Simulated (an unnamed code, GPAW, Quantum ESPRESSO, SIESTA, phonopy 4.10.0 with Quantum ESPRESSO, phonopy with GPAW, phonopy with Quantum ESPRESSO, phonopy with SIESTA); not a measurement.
## AlP (F-43m): phonons from several programs

How far do programs and bases agree on the phonons of AlP (F-43m)?

Main program and level: Quantum ESPRESSO 7.5; DFT LDA, scalar-relativistic, plane waves, PseudoDojo norm-conserving pseudopotentials (first level).

The database entry behind the starting cell differs from later determinations by our own check (0.1 to 0.3 % short, probably kX units), so it need not match the best structure at ambient conditions.

## Step 1: The starting structure

Symmetry: F-43m, No. 216, cubic system. Conventional cell: a = 5.451 Å, b = 5.451 Å, c = 5.451 Å, α = 90.00°, β = 90.00°, γ = 90.00°. Nearest to Al lie 4 P at 2.36 Å. Nearest to P lie 4 Al at 2.36 Å. Farther neighbours are not listed.

## Step 2: A first look

A cheap run with smearing and empty bands tells whether the crystal has a gap, which sets the smearing width and the k meshes later on.

This step: DFT LDA, scalar-relativistic, plane waves, PAW; PAW set soft_1 (unnamed code).

The input, input.yaml:

```yaml
crystal:
  lattice:
    - [-2.7255, 0.0, 2.7255]
    - [0.0, 2.7255, 2.7255]
    - [-2.7255, 2.7255, 0.0]
  atoms:
    - { symbol: Al, position: [0.0, 0.0, 0.0] }
    - { symbol: P, position: [0.25, 0.25, 0.25] }
kpoints:
  mp_grid: { grid: [6, 6, 6] }
hamiltonian:
  xc: lda
  pseudopotentials: { kind: paw, paw: { folder: soft_1 }, xc_functional: pbe }
scf:
  occupations: { method: gaussian, width: 0.1 }
output:
  forces: true
  stress: true
  eigenvalues: true
```

Launch:

```console
$ dft run input.yaml --threads 4 --pin off --max-ram 9216MiB --backend cpu --events-out ev --progress --plain --runs-dir out
```

Numbers of over 12 decimals in the logs are rounded to 6 here.

Log:

```text
Engine: dft, aarch64-unknown-linux-gnu
Pseudopotentials: kind: paw
Pseudopotential: Al, paw, valence charge 3, recommended cutoff 420 eV (normal), soft_1/Al.paw
Pseudopotential: P, paw, valence charge 5, recommended cutoff 420 eV (normal), soft_1/P.paw
Functional definition: SPW92
  exchange = slater_x
  correlation = pw_c
Crystal: 2 atoms, lattice volume = 40.492 Å³
Basis set: ecut = 420 eV, 749 PW (Γ)
Bands: 8, of which v1, the nominal top of the filled ones, is band 4 counted from 1 (3 counted from 0)
Symmetry: 24 space group operations
Space group: F-43m (ITA 216), of the structure as read, at distance tolerance 3.4e-5 Å
k-points: 16 of 216 (time reversal used)
Non-local potential: Al, projectors of the file, l = 0: 2, l = 1: 2, l = 2: 1
Non-local potential: P, projectors of the file, l = 0: 2, l = 1: 2, l = 2: 1
PAW form: soft (Blöchl's): semilocal exchange-correlation on the pseudo side does not see the compensation charge
[...]
E_ewald      = -237.673915
  E_core_change = 0.173068  (= ΣΔE_core)
  E_smearing   = -0.000000  (= −TS)
  E_closure    = 0.000000  (closes the sum)
  Σ components = -1240.030594   (vs F -1240.030594, Δ=0.00e0)
--- Forces (eV/Å), atoms counted from 1 ---
  atom   1  Al    -0.00000000    -0.00000000    -0.00000000
  atom   2  P      0.00000000     0.00000000     0.00000000
  max |Σ_I F_I| component: 1.16e-17 eV/Å
--- Stress (GPa, compression-positive) ---
       -0.794916      -0.000000       0.000000
       -0.000000      -0.794916       0.000000
        0.000000       0.000000      -0.794916
  P = ⅓ Tr σ = -0.7949 GPa (-7.949 kbar)
--- Band table (eV; the first three rows and the last of 16) ---
  k-point 0: bands = ["-6.6293", "4.9066", "4.9066", "4.9066", "8.0498", "9.3844", "9.3844", "9.3844"]
  k-point 1: bands = ["-6.3232", "3.0012", "4.6612", "4.6612", "8.4043", "9.8194", "9.8194", "10.4533"]
  k-point 2: bands = ["-5.5232", "0.5136", "4.2876", "4.2876", "7.8245", "9.8653", "9.8653", "12.6863"]
  k-point 15: bands = ["-4.2108", "-0.1915", "1.9493", "2.1931", "8.1056", "9.1045", "12.4469", "12.8012"]
[key lines of the parts left out:]
SCF converged after 7 iterations
Free energy (F): -1240.030594 eV
Fermi energy:    5.622775 eV
```

Wall time 0.3 s (4 threads of Arm Neoverse V2, shared host); peak memory 0.25 GiB.

Numbers from this step:

```
pressure          : -0.7949 GPa
gap on the k-mesh : 1.432 eV
volume per atom   : 20.25 Å³
```

A gap of 1.4 eV opens on this mesh, so the crystal is taken as an insulator; the start stands at -0.79 GPa.

## Step 3: Relaxing the cell, Quantum ESPRESSO LDA

A level has its own equilibrium cell, which is sought here; levels that aren't relaxed below take the first one's cell. Plane waves with PseudoDojo NC potentials: the basis doesn't move with the atoms and converges with the cutoff.

This step: DFT LDA, scalar-relativistic, plane waves, PseudoDojo norm-conserving pseudopotentials (Quantum ESPRESSO 7.5).

The input, relax.py:

```python
import os
import numpy as np
from ase.io import read, write
from ase.calculators.espresso import Espresso, EspressoProfile
from ase.constraints import FixSymmetry
from ase.optimize import BFGS
from ase.filters import FrechetCellFilter

def calculator(label):
    return Espresso(profile=EspressoProfile(command='mpirun -n 4 pw.x -nk 4', pseudo_dir=os.path.abspath('pseudo')), directory=label,
                    pseudopotentials={'Al': 'Al.upf', 'P': 'P.upf'}, kpts=(8, 8, 8),
                    input_data=dict(ecutwfc=50.0, ecutrho=200.0, occupations='smearing', smearing='gaussian', degauss=0.002, conv_thr=1e-10,
                                    mixing_beta=0.7, electron_maxstep=200, tprnfor=True, tstress=True))

atoms = read('POSCAR')
atoms.set_constraint(FixSymmetry(atoms, symprec=1e-3))
atoms.calc = calculator('relax')
opt = BFGS(FrechetCellFilter(atoms), trajectory='relax.traj')
if not opt.run(fmax=0.002, steps=80):
    raise RuntimeError('relaxation not converged')
print('cell', atoms.cell.cellpar().round(4), 'volume per atom', round(atoms.get_volume() / len(atoms), 4))
```

The input, POSCAR:

```
Al P 
 1.0000000000000000
    -2.7254999999999998    0.0000000000000000    2.7254999999999998
     0.0000000000000000    2.7254999999999998    2.7254999999999998
    -2.7254999999999998    2.7254999999999998    0.0000000000000000
 Al  P  
   1   1
Direct
 -0.0000000000000000  0.0000000000000000 -0.0000000000000000
  0.2500000000000000  0.2500000000000000  0.2500000000000000
```

Launch:

```console
$ python relax.py
```

Log:

```text
[clock times left out]
Step          Energy          fmax
BFGS:    0     -254.757071        0.148712
BFGS:    1     -254.757903        0.114014
BFGS:    2     -254.759067        0.001705
cell [ 3.8369  3.8369  3.8369 60.     60.     60.    ] volume per atom 19.9713
```

The steps of the relaxation:

| step | energy less that of the first step (eV) | volume (Å³) |
| --- | --- | --- |
| 1 | 0.0000 | 40.49 |
| 2 | -0.0008 | 40.36 |
| 3 | -0.0020 | 39.94 |

| conventional cell, symmetrised | before | after | change |
| --- | --- | --- | --- |
| a (Å) | 5.451 | 5.426 | -0.5 % |
| b (Å) | 5.451 | 5.426 | -0.5 % |
| c (Å) | 5.451 | 5.426 | -0.5 % |
| volume (Å³/atom) | 20.25 | 19.97 | -1.4 % |

The relaxed structure:

```xyz
2
Lattice="-2.7131 0.0000 2.7131 0.0000 2.7131 2.7131 -2.7131 2.7131 0.0000" Properties=species:S:1:pos:R:3 pbc="T T T"
Al    0.0000    0.0000    0.0000
P    -1.3566    1.3566    1.3566
```

Numbers from this step:

```yaml
volume_per_atom: 19.97 Å³
```

The cutoff is raised for this step, since the stress converges more slowly than the forces and a low one would shrink the cell.

## Step 4: Displaced cells, Quantum ESPRESSO LDA (own cell)

Moving one atom of a 2×2×2 supercell by 0.03 Å and reading all forces gives a row of force constants; symmetry keeps the number of cells small.

The input, forces.py:

```python
import os
import numpy as np
from ase.io import read, write
from ase.calculators.espresso import Espresso, EspressoProfile
from glob import glob

def calculator(label):
    return Espresso(profile=EspressoProfile(command='mpirun -n 4 pw.x -nk 4', pseudo_dir=os.path.abspath('pseudo')), directory=label,
                    pseudopotentials={'Al': 'Al.upf', 'P': 'P.upf'}, kpts=(4, 4, 4),
                    input_data=dict(ecutwfc=36.0, ecutrho=144.0, occupations='smearing', smearing='gaussian', degauss=0.002, conv_thr=1e-10,
                                    mixing_beta=0.7, electron_maxstep=200, tprnfor=True, tstress=False))

forces = []
for name in sorted(glob('POSCAR-*')):
    atoms = read(name, format='vasp')
    atoms.calc = calculator(name.replace('POSCAR', 'disp'))
    forces.append(atoms.get_forces())
    print(name, 'energy', round(atoms.get_potential_energy(), 6), 'eV  largest force', round(float(abs(forces[-1]).max()), 5), 'eV/A', flush=True)
np.save('forces.npy', np.array(forces))
```

The input, POSCAR:

```
Al P 
 1.0000000000000000
    -2.7131200000000000    0.0000000000000000    2.7131200000000000
     0.0000000000000000    2.7131200000000000    2.7131200000000004
    -2.7131200000000000    2.7131200000000000    0.0000000000000000
 Al  P  
   1   1
Direct
 -0.0000000000000000  0.0000000000000000  0.0000000000000000
  0.2500000000000000  0.2500000000000000  0.2500000000000000
```

The input, displace.py:

```python
import phonopy
from phonopy.interface.calculator import read_crystal_structure, write_supercells_with_displacements

cell, info = read_crystal_structure('POSCAR', interface_mode='vasp')
ph = phonopy.Phonopy(cell, supercell_matrix=[2, 2, 2], primitive_matrix='P')
ph.generate_displacements(distance=0.03)
write_supercells_with_displacements('vasp', ph.supercell, ph.supercells_with_displacements)
ph.save('phonopy_disp.yaml')
print(len(ph.supercells_with_displacements), 'displaced supercells of', len(ph.supercell), 'atoms')
```

Launch:

```console
$ python displace.py
$ python forces.py
```

Log:

```text
POSCAR-001 energy -2038.058434 eV  largest force 0.24416 eV/A
POSCAR-002 energy -2038.058293 eV  largest force 0.25079 eV/A
```

The largest force component is 0.25 eV/Å. The forces are taken at 36 Ry, well under the cutoff of the relaxation, so they carry a larger basis error.

## Step 5: From forces to phonons, Quantum ESPRESSO LDA (own cell)

Forces over shifts give the constants, symmetry fills in the rest, and the drift of the forces is removed so that the acoustic modes vanish at Γ. Only wavevectors that fit the supercell are exact.

The input, phonons.py:

```python
import numpy as np
import phonopy

ph = phonopy.load('phonopy_disp.yaml', produce_fc=False, is_nac=False)
f = np.load('forces.npy')
ph.forces = f - f.mean(axis=1, keepdims=True)
ph.produce_force_constants()
ph.symmetrize_force_constants()
ph.run_mesh([2, 2, 2], is_gamma_center=True)
for q, w, x in zip(ph.mesh.qpoints, ph.mesh.weights, ph.mesh.frequencies):
    print('q', np.round(q, 4), 'weight', w, 'THz', np.round(x, 3))
ph.run_mesh([15, 15, 15], is_gamma_center=True)
ph.run_thermal_properties(temperatures=[100, 300], cutoff_frequency=0.05)
for t, F, S, C in zip(*ph.thermal_properties.thermal_properties):
    print(f'T {t:.0f} K  F {F:.3f} kJ/mol  S {S:.3f} J/K/mol  Cv {C:.3f} J/K/mol')
```

Launch:

```console
$ python phonons.py
```

Log:

```text
q [0. 0. 0.] weight 1 THz [-0.   -0.    0.   13.23 13.23 13.23]
q [-0.5  0.   0. ] weight 4 THz [ 3.072  3.072 10.088 12.086 12.85  12.85 ]
q [-0.5 -0.5  0. ] weight 3 THz [ 4.147  4.147 10.602 12.369 12.441 12.441]
T 100 K  F 10.503 kJ/mol  S 10.620 J/K/mol  Cv 16.965 J/K/mol
T 300 K  F 4.985 kJ/mol  S 43.181 J/K/mol  Cv 41.037 J/K/mol
```

Numbers from this step:

* share of modes beyond 3i cm⁻¹ on the dense interpolated mesh: 0
* mean frequency: 302.9 cm⁻¹
* Debye temperature (second moment): 616 K
* logarithmic mean frequency: 262.6 cm⁻¹
* lowest frequency on the path: 0 cm⁻¹
* highest optical zone-centre mode (no LO-TO term): 441.3 cm⁻¹
* lowest optical zone-centre mode: 441.3 cm⁻¹
* lowest mode on the q mesh (acoustic ones at the zone centre apart): 102.5 cm⁻¹
* zero-point energy per atom: 56.33 meV
* heat capacity at 300 K: 20.52 J/(mol atoms K)
* vibrational entropy at 300 K: 21.61 J/(mol atoms K)

No LO-TO term; unit eigenvectors of the mass-weighted matrix. The modes at Γ (shares of kinetic energy by element, %):

| mode | frequency (cm⁻¹) | symmetry | Al % | P % |
| --- | --- | --- | --- | --- |
| 1 | 0.0 | T2 | 47 | 53 |
| 2 | 0.0 | T2 | 47 | 53 |
| 3 | 0.0 | T2 | 47 | 53 |
| 4 | 441.3 | T2 | 53 | 47 |
| 5 | 441.3 | T2 | 53 | 47 |
| 6 | 441.3 | T2 | 53 | 47 |

Displacements in mode 5 (441.3 cm⁻¹), the largest set to 1:
```
Al1  0.00 -0.77  1.00
P2   0.00  0.67 -0.87
```

Frequencies (cm⁻¹) at each irreducible wavevector; negative means imaginary. Frequencies by wavevector:

| q (fractions) | star | mode 1 | mode 2 | mode 3 | mode 4 | mode 5 | mode 6 |
| --- | --- | --- | --- | --- | --- | --- | --- |
| 0 0 0 | 1 | 0 | 0 | 0 | 441.3 | 441.3 | 441.3 |
| -0.5 0 0 | 4 | 102.5 | 102.5 | 336.5 | 403.1 | 428.6 | 428.6 |
| -0.5 -0.5 0 | 3 | 138.3 | 138.3 | 353.6 | 412.6 | 415 | 415 |

Phonopy, no LO-TO term. The phonon branches at the labelled points (cm⁻¹):

| point | branch 1 | branch 2 | branch 3 | branch 4 | branch 5 | branch 6 |
| --- | --- | --- | --- | --- | --- | --- |
| Γ | 0 | 0 | 0 | 441 | 441 | 441 |
| halfway | 98 | 98 | 228 | 430 | 430 | 441 |
| X | 138 | 138 | 354 | 413 | 415 | 415 |
| halfway | 136 | 163 | 348 | 394 | 416 | 430 |
| U | 129 | 204 | 334 | 375 | 419 | 439 |
| jump to K | 129 | 204 | 334 | 375 | 419 | 439 |
| halfway | 78 | 135 | 232 | 426 | 433 | 437 |
| Γ | 0 | 0 | 0 | 441 | 441 | 441 |
| halfway | 71 | 71 | 213 | 435 | 435 | 436 |
| L | 102 | 102 | 336 | 403 | 429 | 429 |
| halfway | 121 | 182 | 324 | 384 | 425 | 439 |
| W | 164 | 197 | 335 | 363 | 422 | 439 |
| halfway | 151 | 168 | 344 | 384 | 419 | 433 |
| X | 138 | 138 | 354 | 413 | 415 | 415 |

The phonon branches as a text plot (rows in cm⁻¹):

```
    433 |**********    *****************************************
    415 |        ************  *               **      **********
    396 |             **     **                  *****        **
    378 |               *****                         ***   **
    359 |            **                                  ***   **
    341 |          **  ***                       ****     *****
    323 |                 **                    *    *****
    304 |         *         **                 *
    286 |        *            *
    267 |       *                             *
    249 |                      *             *
    230 |      *                *
    212 |                 ***               *           *
    194 |     *          *   *   *                     * ****
    175 |               *     *   *        *         **      *
    157 |    *         *       *                         ******
    138 |          *******      *  *      *         *  **      **
    120 |   *    **       ***            *         * **
    101 |      **            **  *             ******
     83 |  *  *                ** * *   *    **
     65 |    *                   * *       **
     46 | * *                     *****  **
     28 |  *                        *** *
      9 |**                          ***
         Γ           X  U|K            Γ         L        W     X
```

The phonon density of states has structure finer than the step of the table below, so its rows give means over 20 cm⁻¹, whole bins alone (the curve runs from -10 to 466 cm⁻¹). Peaks (cm⁻¹: height): Al 127.6: 0.0118, 435.7: 0.0652; P 109.7: 0.0123, 325.1: 0.0149, 435.7: 0.0507.

Phonopy on the run's constants, 19x19x19 mesh, Gaussian sigma 3.4 cm-1. Phonon density of states against wavenumber; means over each step; values in 1/cm⁻¹/cell:

| wavenumber (cm⁻¹) | Al | P |
| --- | --- | --- |
| 0 | 1.2e-5 | 1.4e-5 |
| 20 | 1.8e-4 | 2.0e-4 |
| 40 | 7.8e-4 | 8.8e-4 |
| 60 | 0.00177 | 0.00200 |
| 80 | 0.00373 | 0.00416 |
| 100 | 0.00833 | 0.00905 |
| 120 | 0.0110 | 0.0115 |
| 140 | 0.00914 | 0.00917 |
| 160 | 0.00524 | 0.00557 |
| 180 | 0.00475 | 0.00550 |
| 200 | 0.00476 | 0.00589 |
| 220 | 0.00133 | 0.00175 |
| 240 | 0.00107 | 0.00152 |
| 260 | 0.00147 | 0.00222 |
| 280 | 0.00200 | 0.00325 |
| 300 | 0.00292 | 0.00548 |
| 320 | 0.00449 | 0.0119 |
| 340 | 9.0e-4 | 0.00571 |
| 360 | 0.00124 | 5.4e-4 |
| 380 | 0.00974 | 0.00356 |
| 400 | 0.0100 | 0.00539 |
| 420 | 0.0279 | 0.0256 |
| 440 | 0.0369 | 0.0291 |

Harmonic thermodynamic functions per atom, summed by phonopy over a mesh off the zone centre; melting is ignored. Thermodynamic functions:

| T (K) | F_vib (meV/atom) | S (J/mol-atom/K) | C_V (J/mol-atom/K) |
| --- | --- | --- | --- |
| 0 | 56.33 | 0 | 0 |
| 50 | 56.13 | 1.43 | 3.287 |
| 100 | 54.42 | 5.321 | 8.486 |
| 200 | 44.39 | 14.01 | 16.7 |
| 300 | 25.8 | 21.61 | 20.52 |
| 400 | 0.1 | 27.78 | 22.27 |
| 500 | -31.4 | 32.85 | 23.17 |
| 600 | -67.73 | 37.13 | 23.69 |
| 700 | -108.2 | 40.81 | 24.01 |
| 800 | -152.2 | 44.03 | 24.22 |
| 900 | -199.3 | 46.89 | 24.37 |
| 1000 | -249.2 | 49.46 | 24.48 |

The lowest mode on the 2×2×2 mesh, acoustic ones at Γ apart, lies at 102 cm⁻¹.

## Step 6: The level's own cell, SIESTA LDA DZ

A level has its own equilibrium cell, which is sought here; levels that aren't relaxed below take the first one's cell. Strictly confined atomic orbitals (DZ) keep the basis small; forces then carry an error of the basis and a ripple from the real-space grid.

This step: DFT LDA, numerical atomic orbitals (DZ), PseudoDojo norm-conserving pseudopotentials converted to PSML (SIESTA 5.4.2).

The input, relax.py:

```python
import os
import numpy as np
from ase.io import read, write
from ase.units import Rydberg
from ase.calculators.siesta import Siesta
from ase.calculators.siesta.parameters import Species
from ase.constraints import FixSymmetry
from ase.optimize import BFGS
from ase.filters import FrechetCellFilter

def calculator(label):
    return Siesta(label='siesta', directory=label, command='mpirun -n 4 siesta < PREFIX.fdf > PREFIX.out', xc='PW92', basis_set='DZ',
                  energy_shift=0.002 * Rydberg, mesh_cutoff=800 * Rydberg, spin='non-polarized', pseudo_path=os.path.abspath('pseudo'), symlink_pseudos=True,
                  species=[Species(symbol=e, basis_set='DZ', pseudopotential=e + '.psml') for e in ['Al', 'P']],
                  fdf_arguments={'kgrid.MonkhorstPack': ['8 0 0 0.0', '0 8 0 0.0', '0 0 8 0.0'], 'SCF.DM.Tolerance': 1e-6, 'MaxSCFIterations': 200, 'SCF.MustConverge': True,
                                 'ElectronicTemperature': '0.01 eV', 'SCF.Mixer.Weight': 0.2, 'SCF.Mixer.History': 8, 'Diag.ParallelOverK': True,
                                 'Grid.CellSampling': ['0.5 0.5 0.0', '0.5 0.0 0.5', '0.0 0.5 0.5']})

atoms = read('POSCAR')
atoms.set_constraint(FixSymmetry(atoms, symprec=1e-3))
atoms.calc = calculator('relax')
opt = BFGS(FrechetCellFilter(atoms), trajectory='relax.traj')
if not opt.run(fmax=0.002, steps=80):
    raise RuntimeError('relaxation not converged')
print('cell', atoms.cell.cellpar().round(4), 'volume per atom', round(atoms.get_volume() / len(atoms), 4))
```

POSCAR is that of step 4.

Launch:

```console
$ python relax.py
```

Log:

```text
[clock times left out]
Step          Energy          fmax
BFGS:    0     -253.751350        0.620722
BFGS:    1     -253.765673        0.458696
BFGS:    2     -253.783531        0.023073
BFGS:    3     -253.783574        0.000963
cell [ 3.9053  3.9053  3.9053 60.     60.     60.    ] volume per atom 21.0573
```

Relaxation path:

| step | energy less that of the first step (eV) | volume (Å³) |
| --- | --- | --- |
| 1 | 0.0000 | 39.94 |
| 2 | -0.0143 | 40.48 |
| 3 | -0.0322 | 42.03 |
| 4 | -0.0322 | 42.11 |

| conventional cell, symmetrised | before | after | change |
| --- | --- | --- | --- |
| a (Å) | 5.426 | 5.523 | +1.8 % |
| b (Å) | 5.426 | 5.523 | +1.8 % |
| c (Å) | 5.426 | 5.523 | +1.8 % |
| volume (Å³/atom) | 19.97 | 21.06 | +5.4 % |

The relaxed structure:

```cif
data_structure
_symmetry_space_group_name_H-M 'P 1'
_symmetry_Int_Tables_number 1
_cell_length_a 3.9053
_cell_length_b 3.9053
_cell_length_c 3.9053
_cell_angle_alpha 60.000
_cell_angle_beta 60.000
_cell_angle_gamma 60.000
_cell_volume 42.11
loop_
_atom_site_label
_atom_site_type_symbol
_atom_site_fract_x
_atom_site_fract_y
_atom_site_fract_z
_atom_site_occupancy
Al1 Al 0.00000 0.00000 0.00000 1
P2 P 0.25000 0.25000 0.25000 1
```

Numbers from this step:

```
volume per atom : 21.06 Å³
```

Its volume is 5.4 % above that of the first level, more than one functional should allow: the basis or the potentials of one of the two are at fault.

(Part 1 of 3 ends here.)

[Host names and launcher messages were left out of these logs when they were recorded.]

[Logs are printed without paths, hosts, clocks, repeated set-up lines and the standing remarks that a program may print on its own settings, such as how far it seeks lower states.]

[Hosts, paths, dates, database ids (printed as entryN), source tags and the programs' standing remarks are cut or masked in the printed files.]
